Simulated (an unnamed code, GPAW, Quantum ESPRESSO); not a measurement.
# Angle-resolved view of the (100) face of CsCl-type BaZn (slab Ba3Zn2), part 3 of 8

Aim: the bands that angle-resolved photoemission would see on the (100) face of CsCl-type BaZn (slab Ba3Zn2), and the vacuum level.

unnamed code, Quantum ESPRESSO 7.5 and GPAW 26.7.0; DFT, PBEsol, plane-wave PAW, default files, scalar-relativistic (the session's first sound run).

So far, work function, upper face (eV): step 2 (relaxing the atoms, PBEsol) 2.53; step 3 (layer-resolved bands, DOS and potential, PBEsol) 2.50; step 4 (with spin–orbit coupling, PBEsol spin-orbit) 2.50.

## 5. With LDA

This step: DFT, LDA, plane-wave PAW, default files, scalar-relativistic (unnamed code).

The run is repeated with LDA on the same cell, to see how much the levels hang on the functional.

input.yaml reads:

```yaml
crystal:
  lattice:
    - [4.07851334, 0.0, 0.0]
    - [0.0, 4.07851334, 0.0]
    - [0.0, 0.0, 21.15702668]
  atoms:
    - { symbol: Ba, position: [1.0, 1.0, 0.6809681201] }
    - { symbol: Zn, position: [0.5, 0.5, 0.5972938404] }
    - { symbol: Ba, position: [1.0, 1.0, 0.5] }
    - { symbol: Zn, position: [0.5, 0.5, 0.4027061596] }
    - { symbol: Ba, position: [1.0, 1.0, 0.3190318799] }
kpoints:
  mp_grid: { grid: [10, 10, 1] }
scf:
  occupations: { method: fermi_dirac, width: 0.05 }
  n_extra_bands: 11
hamiltonian:
  xc: lda
  pseudopotentials: { kind: paw }
output:
  forces: true
  write_potential: true
  volumetric_format: []
  eigenstates:
    kpoints:
      - [0.5, 0.5, 0.0]
      - [0.475, 0.475, 0.0]
      - [0.45, 0.45, 0.0]
      - [0.425, 0.425, 0.0]
      - [0.4, 0.4, 0.0]
      - [0.375, 0.375, 0.0]
      # [... 40 more points ...]
      - [0.5, 0.42857143, 0.0]
      - [0.5, 0.46428571, 0.0]
    e_range: [-8.0, 4.0]
    unfold:
      supercell_matrix: [[1, 0, 0], [0, 1, 0], [0, 0, 1]]
      layers:
        axis: 3
        edges: [0.129969, 0.42703, 0.42713, 0.57287, 0.57297, 0.87003]
```

Run with:

```bash
$ dft run input.yaml --threads 4 --pin off --max-ram 12288MiB --backend cpu --events-out ev --progress --plain --runs-dir out
```

Numbers of over 12 decimals in the logs are rounded to 6 here.

What it wrote:

```text
[...]
Crystal: 5 atoms, lattice volume = 351.932 Å³
Basis set: ecut = 420 eV, 6919 PW (Γ)
Bands: 38, of which v1, the nominal top of the filled ones, is band 27 counted from 1 (26 counted from 0)
Symmetry: 16 space group operations
[...]
k-points: 21 of 100
[...]
SCF iter   1: F=—  HF=-23831.236586 eV  |F-HF|=—  |Δ(HF+E_count)|=         —  Δρ=2.98e-3  dr2=2.82e-2  ethr=1.77e-3  ⟨swp⟩=13.3  Hψ=5579  notcnv=0  defer=6
[...]
SCF iter   7: F=-23831.234670 eV  HF=-23831.234671 eV  |F-HF|=3.44e-8  |Δ(HF+E_count)|=   6.35e-8  Δρ=2.99e-6  dr2=6.20e-8  ethr=1.85e-10  ⟨swp⟩=16.4  Hψ=6409  notcnv=0
SCF 1 converged in 7 iterations: F = -23831.234670 eV  dr2 = 6.20e-8
[...]
SCF converged after 7 iterations
Free energy (F): -23831.234670 eV
[...]
Internal energy: -23831.199581 eV  (E = F + TS)
E sigma→0 (E₀):  -23831.217126 eV
Entropy (-TS):   -0.035089 eV (-7.018 meV/atom)
Fermi energy:    2.838671 eV
[...]
--- Forces (eV/Å), atoms counted from 1 ---
  atom   1  Ba    -0.00000000     0.00000000    -0.13735983
  atom   2  Zn    -0.00000000     0.00000000     0.01314896
  atom   3  Ba    -0.00000000    -0.00000000     0.00000000
  atom   4  Zn    -0.00000000     0.00000000    -0.01314896
  atom   5  Ba     0.00000000     0.00000000     0.13735983
  max |Σ_I F_I| component: 1.03e-25 eV/Å
--- Band table (eV; the first three rows and the last of 21) ---
  k-point 0: bands = [... 23 lower, -1.3308, 1.0309, 2.2458, 3.1117, 3.2237, 3.3477, 3.3760, 3.4981, ... 7 higher]
  k-point 1: bands = [... 23 lower, -1.2602, 1.1940, 2.2311, 3.0943, 3.2746, 3.3994, 3.4577, 3.5557, ... 7 higher]
  k-point 2: bands = [... 23 lower, -1.0941, 1.6316, 2.1610, 2.8176, 3.4148, 3.5234, 3.6892, 3.6995, ... 7 higher]
  k-point 20: bands = [... 23 lower, -0.1861, 1.8316, 1.8316, 1.8375, 2.6525, 2.6525, 3.6313, 4.0392, ... 7 higher]
```

Elapsed: 11 s, on 4 threads of Arm Neoverse V2, shared host; peak memory 0.84 GiB.

This step gave:

- free energy: -23831.2347 eV
- energy at zero smearing: -23831.2171 eV
- smearing term TS: 0.03509 eV
- Fermi energy: 2.839 eV
- work function, upper face: 2.644 eV
- work function, lower face: 2.644 eV

A(k,E), total over k along the path and E. Zero: Fermi level.

Ten even steps from '0' (0.2 eV⁻¹) to '9' (11.1 eV⁻¹), each cell a mean:
```
443322322122222122111122222334
222234222332222234443322333322
011111343222222233344434443110
122211123322222223333433211221
110112333444444433223332100011
111123332222322210011012211111
222333221111111111100001232222
223310011000001112211111123322
111000000100000100010011000111
000000000001110000000000000000
000000000000000000000000000000
000000000000000000000000000000
111110000000000000000111111111
111111110000000001111111111111
000000011111111111000000000000
000000000110000100000000000000
000000000000100000000000000000
000000000000000000000000000000
000000000000000000000000000000
333333333333333333333333333333
999999999999999999999999999999
111111111111111111111111111111
```
Columns: k along the path (Å⁻¹) from 0 to 2.63; rows upwards: E (eV) from -7.7 to 2.76.

Peaks of A(k,E) at the labelled points: for each region the eleven nearest the zero at most, each over 6 % of that point's highest, and the highest may be left out; weight and spread sum the levels within three half widths or 0.3 eV, so near peaks share levels. Peaks of the spectral function, the first 40 of 73 rows:

```tsv
point	weight on	E (eV)	A (1/eV)	weight near the peak	rms spread of levels (eV)
M	total	-6.92	15.48	10	0.034
M	total	-3.62	1.866	2	0.297
M	total	-3.04	1.876	2	0.297
M	total	-1	5.058	3	0.003
M	total	-0.18	3.622	2	0
M	total	0.8	2.241	2	0.204
M	total	1.18	2.255	2	0.204
M	total	2.62	5.283	6	0.246
M	top	-6.92	7.325	4.736	0.034
M	top	-3.6	0.609	0.744	0.292
M	top	-3.02	0.79	0.744	0.292
M	top	-1	1.625	0.947	0.003
M	top	-0.18	1.484	0.837	0
M	top	0.8	0.812	0.715	0.204
M	top	1.18	0.833	0.715	0.204
M	top	2.62	2.335	2.607	0.241
M	middle	-6.94	0.827	0.523	0.025
M	middle	-3.62	0.646	0.511	0.258
M	middle	-3.04	0.296	0.511	0.258
M	middle	-1	1.805	1.104	0.003
M	middle	-0.2	0.654	0.325	0
M	middle	0.8	0.615	0.568	0.204
M	middle	1.18	0.586	0.568	0.204
M	middle	2.28	0.677	0.583	0.192
M	middle	2.64	0.591	0.76	0.278
Γ	total	-6.94	15.7	10	0.024
Γ	total	-4.98	1.875	1	0
Γ	total	-4.18	1.806	1	0
Γ	total	-1.8	1.767	1	0
Γ	total	-0.58	2.015	1	0
Γ	total	0.5	6.438	6	0.23
Γ	total	1.7	3.908	2	0
Γ	total	2.42	5.205	3	0.009
Γ	top	-6.96	7.441	4.744	0.024
Γ	top	-4.98	0.627	0.315	0
Γ	top	-4.18	0.747	0.418	0
Γ	top	-1.8	0.575	0.318	0
Γ	top	-0.58	0.81	0.407	0
Γ	top	0.48	2.636	2.2	0.179
Γ	top	1.7	1.251	0.641	0
```

The planar mean, electrostatic potential oscillates, so the rows of the table below give means over windows of 1.62 Å about each position, cut where the curve ends. Its maxima inside the range that stand out by 2 % of the span (Å: eV): 7.8: -2.75, 9.4: -0.649, 11.8: -0.649, 13.4: -2.75. Its minima: 6.8: -8.58, 8.5: -3.86, 10.6: -8.35, 12.6: -3.86, 14.4: -8.58.

From the Fermi level. Planar mean, electrostatic potential against z; means over each step:

```tsv
z (Å)	planar mean, electrostatic potential (eV)
0.81	2.64
2.43	2.62
4.05	2.31
5.67	-2.05
7.29	-5.76
8.91	-2.48
10.53	-6.39
12.15	-2.46
13.77	-5.48
15.39	-2.63
17.01	2.25
18.63	2.62
20.25	2.64
```

Levels are drawn here with a half width of 0.2 eV, so heights of A(k,E) don't compare between steps with other widths.

The two runs compared:

```tsv
quantity	this run	base run	difference
work function, upper face (eV)	2.6436	2.498	0.146
work function, lower face (eV)	2.6436	2.498	0.146
```

The two runs differ clearly in the work function, upper face: 2.64 eV against 2.50 eV.

(Part 3 of 8 ends here.)

[Logs are printed without paths, hosts, clocks, repeated set-up lines and the standing remarks that a program may print on its own settings, such as how far it seeks lower states.]

[Hosts, paths, dates, database ids (printed as entryN), source tags and the programs' standing remarks are cut or masked in the printed files.]

[Maps of the electrostatic potential energy from the unnamed code leave out the sawtooth potential of an applied field or a dipole correction, so their vacuum need not be flat; work functions include it.]
